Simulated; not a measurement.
# N_i (4-fold void) (−3) in a 54-atom cell of AlN (F-43m)

Aim: the structure, spin and electronic states of N_i (4-fold void) in AlN (F-43m) with charge −3. The model is a cell of 54 host atoms with 1 N put in.

Calculated with an electronic-structure code; plane-wave PAW DFT, r2SCAN; relaxation and single points of a defect supercell at fixed charge in a uniform background.

## Step 1: The starting structure

The cell holds 55 atoms: 27 Al and 28 N. Cell: a = 9.269 Å, b = 9.269 Å, c = 9.269 Å, α = 60.0°, β = 60.0°, γ = 60.0°. It derives from AlN (space group F-43m). Nearest the centre at fractional (0.250, 0.917, 0.250): N55 at 0.00 Å, Al21 at 1.89 Å, Al19 at 1.89 Å, Al3 at 1.89 Å, Al33 at 1.89 Å, N20 at 2.18 Å, N4 at 2.18 Å, N2 at 2.18 Å. The cell carries charge −3.

As a file:

```xyz
55
Lattice="0.0000 6.5542 6.5542 6.5542 0.0000 6.5542 6.5542 6.5542 0.0000" Properties=species:S:1:pos:R:3 pbc="T T T"
Al    0.0000    0.0000    0.0000
N     1.0924    1.0924    1.0924
Al    2.1847    2.1847    0.0000
N     3.2771    3.2771    1.0924
Al    4.3695    4.3695    0.0000
N     5.4618    5.4618    1.0924
Al    2.1847    0.0000    2.1847
N     3.2771    1.0924    3.2771
Al    4.3695    2.1847    2.1847
N     5.4618    3.2771    3.2771
Al    6.5542    4.3695    2.1847
N     7.6466    5.4618    3.2771
Al    4.3695    0.0000    4.3695
N     5.4618    1.0924    5.4618
Al    6.5542    2.1847    4.3695
N     7.6466    3.2771    5.4618
Al    8.7389    4.3695    4.3695
N     9.8313    5.4618    5.4618
Al    0.0000    2.1847    2.1847
N     1.0924    3.2771    3.2771
Al    2.1847    4.3695    2.1847
N     3.2771    5.4618    3.2771
Al    4.3695    6.5542    2.1847
N     5.4618    7.6466    3.2771
Al    2.1847    2.1847    4.3695
N     3.2771    3.2771    5.4618
Al    4.3695    4.3695    4.3695
N     5.4618    5.4618    5.4618
Al    6.5542    6.5542    4.3695
N     7.6466    7.6466    5.4618
Al    4.3695    2.1847    6.5542
N     5.4618    3.2771    7.6466
Al    6.5542    4.3695    6.5542
N     7.6466    5.4618    7.6466
Al    8.7389    6.5542    6.5542
N     9.8313    7.6466    7.6466
Al    0.0000    4.3695    4.3695
N     1.0924    5.4618    5.4618
Al    2.1847    6.5542    4.3695
N     3.2771    7.6466    5.4618
Al    4.3695    8.7389    4.3695
N     5.4618    9.8313    5.4618
Al    2.1847    4.3695    6.5542
N     3.2771    5.4618    7.6466
Al    4.3695    6.5542    6.5542
N     5.4618    7.6466    7.6466
Al    6.5542    8.7389    6.5542
N     7.6466    9.8313    7.6466
Al    4.3695    4.3695    8.7389
N     5.4618    5.4618    9.8313
Al    6.5542    6.5542    8.7389
N     7.6466    7.6466    9.8313
Al    8.7389    8.7389    8.7389
N     9.8313    9.8313    9.8313
N     7.6466    3.2771    7.6466
```

Known beforehand: the electronic dielectric constant, 4.64, and the static one, 8.51, computed on the host (DFPT, PBEsol, on the r2SCAN cell), and a cell off the functional's own equilibrium shifts the ionic part.

The cell's shortest repeat is 9.3 Å.

## Step 2: Geometry, r2SCAN

Each atom starts 0.05 Å or so off its site in a random direction: a symmetric start keeps its symmetry, and would miss off-centre moves and Jahn–Teller distortions. Forces are taken at one point at (¼, ¼, ¼). The cell holds 3 electrons more than the neutral one, with a uniform background that keeps it neutral on the whole.

Input file qm3.relax/input.yaml:

```yaml
crystal:
  lattice:
    - [0.0, 2.18472995, 2.18472995]
    - [2.18472995, 0.0, 2.18472995]
    - [2.18472995, 2.18472995, 0.0]
  atoms:
    - { symbol: Al, position: [0.0, 0.0, 0.0] }
    - { symbol: "N", position: [0.25, 0.25, 0.25] }
  supercell: [3, 3, 3]
  defects: [{ interstitial: { symbol: "N", position: [0.25, 0.916667, 0.25] } }]
total_charge: -3
basis:
  ecutwfc: 500
  xc_grid: 2
hamiltonian:
  xc: r2scan
  pseudopotentials: { kind: paw, paw: { folder: soft_1 } }
kpoints:
  mp_grid: { grid: [1, 1, 1], shift: [0.25, 0.25, 0.25] }
scf:
  occupations: { method: fixed }
  max_iter: 100
output:
  forces: true
  charged_corrections: { epsilon: 4.64, static_epsilon: 8.51 }
relax:
  f_tol: 0.02
  max_steps: 80
  random_displacement: { amplitude: 0.05, seed: 5401 }
checkpoint:
  write: "../qm3.relax.run"
  compress: false
  write_wavefunctions: true
  write_every: 100000
```

Launch:

```console
> dft run input.yaml --threads 4 --pin off --max-ram 7536MiB --backend cpu --events-out ev --progress --plain --runs-dir out
```

Numbers of over 12 decimals in the logs are rounded to 6 here.

The program printed:

```text
[... repeated set-up lines and file paths are left out, and long positions are rounded to six places ...]
Engine: dft, x86_64-unknown-linux-gnu
Pseudopotentials: kind: paw
Pseudopotential: Al, paw, valence charge 3, recommended cutoff 500 eV (meta_gga), soft_1/Al.paw
Pseudopotential: N, paw, valence charge 5, recommended cutoff 500 eV (meta_gga), soft_1/N.paw
Functional definition: r2SCAN
  parameter k0 = 0.174
  parameter k1 = 0.065
  parameter a1 = 4.9479
  exchange = r2scan_x(k0 = k0, k1 = k1, a1 = a1)
  correlation = r2scan_c
Crystal: 55 atoms, lattice volume = 563.102 Å³
Basis set: ecut = 500 eV, 14331 PW (Γ), exchange–correlation on 144×144×144 points (8 copies of the dense FFT grid, shifted against one another)
Bands: 167, of which v1, the nominal top of the filled ones, is band 112 counted from 1 (111 counted from 0)
Symmetry: 1 space group operations
k-points: 1
Non-local potential: Al, projectors of the file, l = 0: 2, l = 1: 2, l = 2: 1
Non-local potential: N, projectors of the file, l = 0: 2, l = 1: 2, l = 2: 1
PAW form: soft (Blöchl's): semilocal exchange-correlation on the pseudo side does not see the compensation charge
PAW frozen core: Al, regenerated for the run's functional (the file was generated under x = pbe(κ = 0.804, μ = 0.219515), c = pbe(β = 0.066725))
PAW frozen core: N, regenerated for the run's functional (the file was generated under x = pbe(κ = 0.804, μ = 0.219515), c = pbe(β = 0.066725))
PAW one-centre angular grid: Al, 302 points (default); XC on 160 Gauss nodes
PAW one-centre angular grid: N, 302 points (default); XC on 160 Gauss nodes
Initial density: superposition of atomic densities (chi_scale 0.1, normalization cell, long waves kept (reshape's long-wave potential 0.15 eV rms))
Initial wavefunctions: pseudopotential atomic-orbital guess
Functional: x = r2scan, c = r2scan; τ floored in thin density (d = 2e-4 eV/Å³)
SCF iter   1: F=—  HF=-25432.868538 eV  |F-HF|=—  |Δ(HF+E_count)|=         —  Δρ=1.28e-1  dr2=1.21e2  dr2_τ=1.48e1  ethr=3.10e-3  ⟨swp⟩=5.0  Hψ=543  notcnv=0  defer=52
preconditioner: auto → Resta (q_TF=auto, 2.340 Å⁻¹)  ε∞=3.4  [insulator: Δε(μ)=2.678 eV  Ē_g=15.191 eV  n_scr=112 (ndim 8)  ℏωp=23.4 eV  f_vac=0.000  ε∞_Penn≈3.4]
SCF iter   2: F=—  HF=-25408.273307 eV  |F-HF|=—  |Δ(HF+E_count)|=    2.46e1  Δρ=5.82e-2  dr2=2.55e1  dr2_τ=4.16e0  ethr=3.10e-3  ⟨swp⟩=3.0  Hψ=298  notcnv=0  defer=51
SCF iter   3: F=—  HF=-25412.387066 eV  |F-HF|=—  |Δ(HF+E_count)|=    4.11e0  Δρ=4.71e-2  dr2=1.96e1  dr2_τ=1.75e0  ethr=3.10e-3  ⟨swp⟩=3.0  Hψ=294  notcnv=0  defer=51
SCF iter   4: F=—  HF=-25409.813143 eV  |F-HF|=—  |Δ(HF+E_count)|=    2.57e0  Δρ=2.25e-2  dr2=3.50e0  dr2_τ=1.06e-1  ethr=3.10e-3  ⟨swp⟩=2.0  Hψ=263  notcnv=0  defer=52
SCF iter   5: F=—  HF=-25410.828290 eV  |F-HF|=—  |Δ(HF+E_count)|=    1.02e0  Δρ=4.18e-2  dr2=2.83e1  dr2_τ=8.13e-1  ethr=1.56e-3  ⟨swp⟩=3.0  Hψ=266  notcnv=0  defer=52  recentre
SCF iter   6: F=—  HF=-25409.700881 eV  |F-HF|=—  |Δ(HF+E_count)|=    1.13e0  Δρ=4.67e-3  dr2=3.17e-1  dr2_τ=1.25e-2  ethr=1.56e-3  ⟨swp⟩=2.0  Hψ=263  notcnv=0  defer=51
SCF iter   7: F=—  HF=-25409.688978 eV  |F-HF|=—  |Δ(HF+E_count)|=   1.19e-2  Δρ=3.82e-3  dr2=2.37e-1  dr2_τ=6.23e-3  ethr=1.41e-4  ⟨swp⟩=2.0  Hψ=176  notcnv=0  defer=53
SCF iter   8: F=—  HF=-25409.665246 eV  |F-HF|=—  |Δ(HF+E_count)|=   2.37e-2  Δρ=1.07e-3  dr2=1.57e-2  dr2_τ=6.47e-4  ethr=1.06e-4  ⟨swp⟩=3.0  Hψ=122  notcnv=0  defer=53
SCF iter   9: F=—  HF=-25409.664014 eV  |F-HF|=—  |Δ(HF+E_count)|=   1.23e-3  Δρ=6.14e-4  dr2=6.10e-3  dr2_τ=1.72e-4  ethr=6.99e-6  ⟨swp⟩=2.0  Hψ=121  notcnv=0  defer=53
SCF iter  10: F=—  HF=-25409.663158 eV  |F-HF|=—  |Δ(HF+E_count)|=   8.55e-4  Δρ=9.00e-5  dr2=4.43e-5  dr2_τ=5.41e-6  ethr=2.72e-6  ⟨swp⟩=2.0  Hψ=254  notcnv=0  defer=53
SCF iter  11: F=—  HF=-25409.663165 eV  |F-HF|=—  |Δ(HF+E_count)|=   6.56e-6  Δρ=5.20e-5  dr2=3.19e-5  dr2_τ=1.65e-6  ethr=4.46e-9  ⟨swp⟩=4.0  Hψ=480  notcnv=0
SCF iter  12: F=-25409.663161 eV  HF=-25409.663162 eV  |F-HF|=3.78e-7  |Δ(HF+E_count)|=   3.24e-6  Δρ=1.09e-5  dr2=6.89e-7  dr2_τ=9.57e-8  ethr=4.46e-9  ⟨swp⟩=2.0  Hψ=484  notcnv=0
SCF 1 converged in 12 iterations: F = -25409.663161 eV  dr2 = 6.89e-7
  greatest PAW one-centre occupation: 0.847 electrons in one spin orbital (limit 2), on the N atom at site 54 (counted from 0), in its partial waves of l = 0
relax step   1: F+E_penalty+E_count = -25409.66316139 eV  Δ(F+E_penalty+E_count) = +0.000e0 eV  max|allowed force component| = 5.415e0 eV/Å  Δτ_max = 0.0000 Å  (12 SCF iters, dr2 threshold 1.00e-5 eV, accepted)
[... the SCF cycles and remarks between the steps are left out from here to the last step ...]
relax step   2: F+E_penalty+E_count = -25413.76555164 eV  Δ(F+E_penalty+E_count) = -4.102e0 eV  max|allowed force component| = 3.249e0 eV/Å  Δτ_max = 0.1252 Å  (7 SCF iters, dr2 threshold 1.00e-4 eV, accepted)
relax step   3: F+E_penalty+E_count = -25414.69127710 eV  Δ(F+E_penalty+E_count) = -9.257e-1 eV  max|allowed force component| = 2.558e0 eV/Å  Δτ_max = 0.1972 Å  (6 SCF iters, dr2 threshold 1.00e-4 eV, accepted)
relax step   4: F+E_penalty+E_count = -25415.60386430 eV  Δ(F+E_penalty+E_count) = -9.126e-1 eV  max|allowed force component| = 2.440e-1 eV/Å  Δτ_max = 0.0991 Å  (5 SCF iters, dr2 threshold 1.00e-4 eV, accepted)
relax step   5: F+E_penalty+E_count = -25415.61244722 eV  Δ(F+E_penalty+E_count) = -8.583e-3 eV  max|allowed force component| = 3.389e-2 eV/Å  Δτ_max = 0.0112 Å  (5 SCF iters, dr2 threshold 3.72e-6 eV, accepted)
relax step   6: F+E_penalty+E_count = -25415.60951046 eV  Δ(F+E_penalty+E_count) = +2.937e-3 eV  max|allowed force component| = 6.977e-2 eV/Å  Δτ_max = 0.0081 Å  (6 SCF iters, rejected (line search))
SCF iter   1: F=—  HF=-25415.613529 eV  |F-HF|=—  |Δ(HF+E_count)|=         —  Δρ=4.73e-4  dr2=1.40e-3  dr2_τ=5.53e-3  ethr=6.18e-6  ⟨swp⟩=5.0  Hψ=336  notcnv=0  defer=52
SCF iter   2: F=—  HF=-25415.613158 eV  |F-HF|=—  |Δ(HF+E_count)|=   3.72e-4  Δρ=2.73e-4  dr2=4.59e-4  dr2_τ=6.31e-6  ethr=6.25e-7  ⟨swp⟩=2.0  Hψ=176  notcnv=0  defer=52
SCF iter   3: F=—  HF=-25415.613038 eV  |F-HF|=—  |Δ(HF+E_count)|=   1.19e-4  Δρ=5.98e-5  dr2=1.41e-5  dr2_τ=2.70e-6  ethr=2.05e-7  ⟨swp⟩=2.0  Hψ=221  notcnv=0  defer=51
SCF iter   4: F=—  HF=-25415.612802 eV  |F-HF|=—  |Δ(HF+E_count)|=   2.36e-4  Δρ=2.34e-5  dr2=1.90e-6  dr2_τ=2.37e-7  ethr=6.29e-9  ⟨swp⟩=2.0  Hψ=227  notcnv=0  defer=51
SCF iter   5: F=—  HF=-25415.612803 eV  |F-HF|=—  |Δ(HF+E_count)|=   1.12e-6  Δρ=6.52e-6  dr2=2.24e-7  dr2_τ=2.00e-8  ethr=8.50e-10  ⟨swp⟩=2.0  Hψ=221  notcnv=0  defer=51
SCF iter   6: F=-25415.612803 eV  HF=-25415.612803 eV  |F-HF|=8.05e-9  |Δ(HF+E_count)|=   1.37e-8  Δρ=1.80e-6  dr2=1.73e-8  dr2_τ=1.44e-9  ethr=4.46e-11  ⟨swp⟩=3.0  Hψ=395  notcnv=0
SCF 7 converged in 6 iterations: F = -25415.612803 eV  dr2 = 1.73e-8
relax step   7: F+E_penalty+E_count = -25415.61280289 eV  Δ(F+E_penalty+E_count) = -3.557e-4 eV  max|allowed force component| = 4.865e-3 eV/Å  Δτ_max = 0.0024 Å  (6 SCF iters, accepted)
NSCF: frozen V_eff on 1 k-points
the band table was solved once a step of the walk had ended and its energy, with any forces and stress, was formed, with the checks that follow a solve (941 applications of the Hamiltonian). They found nothing against the state; [...]
iter 1 solved again at ethr=7.72e-12 eV; its pass at ethr=3.10e-3 eV (dr2=1.73e-8 eV) is discarded
SCF iter   1: F=—  HF=-25415.612803 eV  |F-HF|=—  |Δ(HF+E_count)|=         —  Δρ=1.80e-6  dr2=1.73e-8  dr2_τ=1.44e-9  ethr=7.72e-12  ⟨swp⟩=1.0  Hψ=467  notcnv=0
SCF iter   2: F=-25415.612803 eV  HF=-25415.612803 eV  |F-HF|=5.13e-10  |Δ(HF+E_count)|=   2.97e-9  Δρ=8.57e-7  dr2=3.77e-9  dr2_τ=2.50e-10  ethr=7.71e-12  ⟨swp⟩=3.0  Hψ=368  notcnv=0
SCF 8 converged in 2 iterations: F = -25415.612803 eV  dr2 = 3.77e-9
NSCF: frozen V_eff on 1 k-points
the band table was solved once a step of the walk had ended and its energy, with any forces and stress, was formed, with the checks that follow a solve (647 applications of the Hamiltonian). They found nothing against the state; [...]
SCF converged after 2 iterations
Free energy (F): -25415.612803 eV
Harris-Foulkes:  -25415.612803 eV  (|F-HF|=5.13e-10)
Internal energy: -25415.612803 eV  (E = F + TS)
E sigma→0 (E₀):  -25415.612803 eV
Fermi energy:    9.181844 eV
--- Per-component energies (eV) ---
  E_band       = 379.135624
  E_kinetic    = 4471.966155
  E_local      = -5930.279809  (includes V_loc(G=0)·N_el)
  E_nonlocal   = 1223.007847
  E_hartree    = 2224.850788
  E_xc         = -2695.866721
  E_vxc        = -3317.715470  (∫ρ·V_xc dr)
  E_paw        = -16472.704051  (= ΣΔE_a)
  E_vpaw       = -694.623043  (= ΣTr[D̂ρ^β])
  E_aug_tail   = -0.000086  (compensation charges beyond the density's cutoff)
  E_vtau       = 177.078515  (kinetic-family band-sum trace: ∫τ·v_τ [+ j·A + Jᵃ·Aᵃ] dr)
  E_ewald      = -8234.136192
  E_core_change = -2.450733  (= ΣΔE_core)
  E_smearing   = -0.000000  (= −TS)
  E_closure    = 0.000000  (closes the sum)
  E_deformation_potential = -52.177704  (in the stress; not in F)
  Σ components = -25415.612803   (vs F -25415.612803, Δ=0.00e0)
--- Forces (eV/Å), atoms counted from 1 ---
  atom   1  Al     0.00018314     0.00471291     0.00129543
  atom   2  N     -0.00307963     0.00075430    -0.00462004
  atom   3  Al    -0.00014216     0.00126549     0.00074741
  atom   4  N      0.00112364    -0.00165123    -0.00298439
  [... 14 atoms left out ...]
  atom  19  Al    -0.00113634     0.00100521     0.00205688
  atom  20  N     -0.00182138    -0.00172454     0.00051175
  atom  21  Al    -0.00002324     0.00396813     0.00172617
  [... 10 atoms left out ...]
  atom  32  N      0.00324949    -0.00266798    -0.00305991
  atom  33  Al     0.00152997     0.00210202     0.00153402
  atom  34  N     -0.00274664    -0.00115217    -0.00067122
  [... 20 atoms left out ...]
  atom  55  N      0.00131935    -0.00013911     0.00039900
  max |Σ_I F_I| component: 1.38e-2 eV/Å
--- Charged-cell corrections in eV (Makov–Payne, q = -3.000 e, ε = 8.510) ---
  F (periodic)     = -25415.612803  (uncorrected; the corrections below are reported, never added to it)
  E_corr1          = +2.663250  (monopole, q²α_M/2εL)
  F Makov-Payne    = -25412.949552  (F + E_corr1; no measured alignment; for a localised charge, not one spread in a band: unchecked)
  no potential alignment in this run, which stands beside a crystal: run the host's input off dft write-host-input, and read the two finished runs by dft place-levels (neither reads a slab, a wire or a sheet, whose cell leaves a vacuum)
--- Band table (eV) ---
  k-point 0: bands = ["-8.9757", "-8.2190", "-7.8229", "-7.8201", [... 159 left out ...] "18.6471", "18.8553", "18.8556", "19.1226"]
--- Relaxed structure (7 steps of the walk, 6 accepted, 0 SCFs on fresh bases) ---
  F+E_penalty+E_count = -25415.61280289 eV   max|allowed force component| = 4.865e-3 eV/Å
  atoms:
    - { symbol: Al, position: [-0.002959, 0.003389, -0.002016] }
    - { symbol: N, position: [0.064958, 0.102486, 0.065862] }
    - { symbol: Al, position: [0.017200, -0.005306, 0.327448] }
    - { symbol: N, position: [0.064787, 0.101814, 0.434527] }
    [... 14 atoms left out ...]
    - { symbol: Al, position: [0.326513, -0.005298, 0.018105] }
    - { symbol: N, position: [0.433577, 0.101846, 0.065695] }
    - { symbol: Al, position: [0.326242, -0.005554, 0.327187] }
    [... 10 atoms left out ...]
    - { symbol: N, position: [0.434276, 0.733095, 0.065843] }
    - { symbol: Al, position: [0.326531, 0.685303, 0.327456] }
    - { symbol: N, position: [0.433599, 0.732920, 0.434604] }
    [... 20 atoms left out ...]
    - { symbol: N, position: [0.249100, 0.917196, 0.249998] }
```

It took 60 s on 4 threads of Intel Xeon Platinum 8259CL at 2.50GHz (Skylake/Cascade Lake), shared host; peak memory 1.2 GiB; 3.5 min of CPU time.

Step by step:

| step | energy less that of the first step (eV) | largest force component (eV/Å) |
| --- | --- | --- |
| 1 | 0.0000 | 5.4151 |
| 2 | -4.1024 | 3.2488 |
| 3 | -5.0281 | 2.5575 |
| 4 | -5.9407 | 0.2440 |
| 5 | -5.9493 | 0.0339 |
| 6 | -5.9463 | 0.0698 |
| 7 | -5.9496 | 0.0049 |

Relaxation step 6 was tried and not accepted.

The atoms that moved most (Å, from the sites as typed, ahead of the random displacement, the mean shift of all atoms taken out):

| atom | dx | dy | dz | length |
| --- | --- | --- | --- | --- |
| N34 | -0.001 | 0.232 | -0.001 | 0.232 |
| N32 | -0.232 | 0.004 | 0.004 | 0.232 |
| N20 | -0.001 | -0.001 | 0.232 | 0.232 |
| N16 | 0.004 | 0.005 | -0.232 | 0.232 |
| N4 | 0.232 | -0.001 | -0.001 | 0.232 |
| N2 | 0.004 | -0.231 | 0.005 | 0.231 |
| Al21 | -0.083 | -0.083 | -0.083 | 0.144 |
| Al3 | -0.080 | 0.078 | 0.078 | 0.136 |

The largest force component ends at 0.0049 eV/Å, within the tolerance of 0.02 eV/Å. The energy fell by 5.95 eV, counted from the randomly displaced start.

Neighbours of N55 at the end:

| atom | distance (Å) |
| --- | --- |
| Al21 | 1.753 |
| Al19 | 1.755 |
| Al33 | 1.755 |
| Al3 | 1.755 |
| N32 | 2.414 |
| N16 | 2.414 |
| N2 | 2.414 |
| N34 | 2.419 |
| N20 | 2.419 |
| N4 | 2.419 |

(Part 1 of 2 ends here.)

[Logs are printed without paths, hosts, clocks, repeated set-up lines and the standing remarks that a program may print on its own settings, such as how far it seeks lower states.]

[Hosts, paths, dates, database ids (printed as entryN), source tags and the programs' standing remarks are cut or masked in the printed files.]

[A defect's name tells the site on which it was built; relaxed atoms can leave that site.]

[For some hosts the program warned that the k-mesh of the response run may be too coarse for force constants and the static dielectric constant; such warnings are not shown here.]
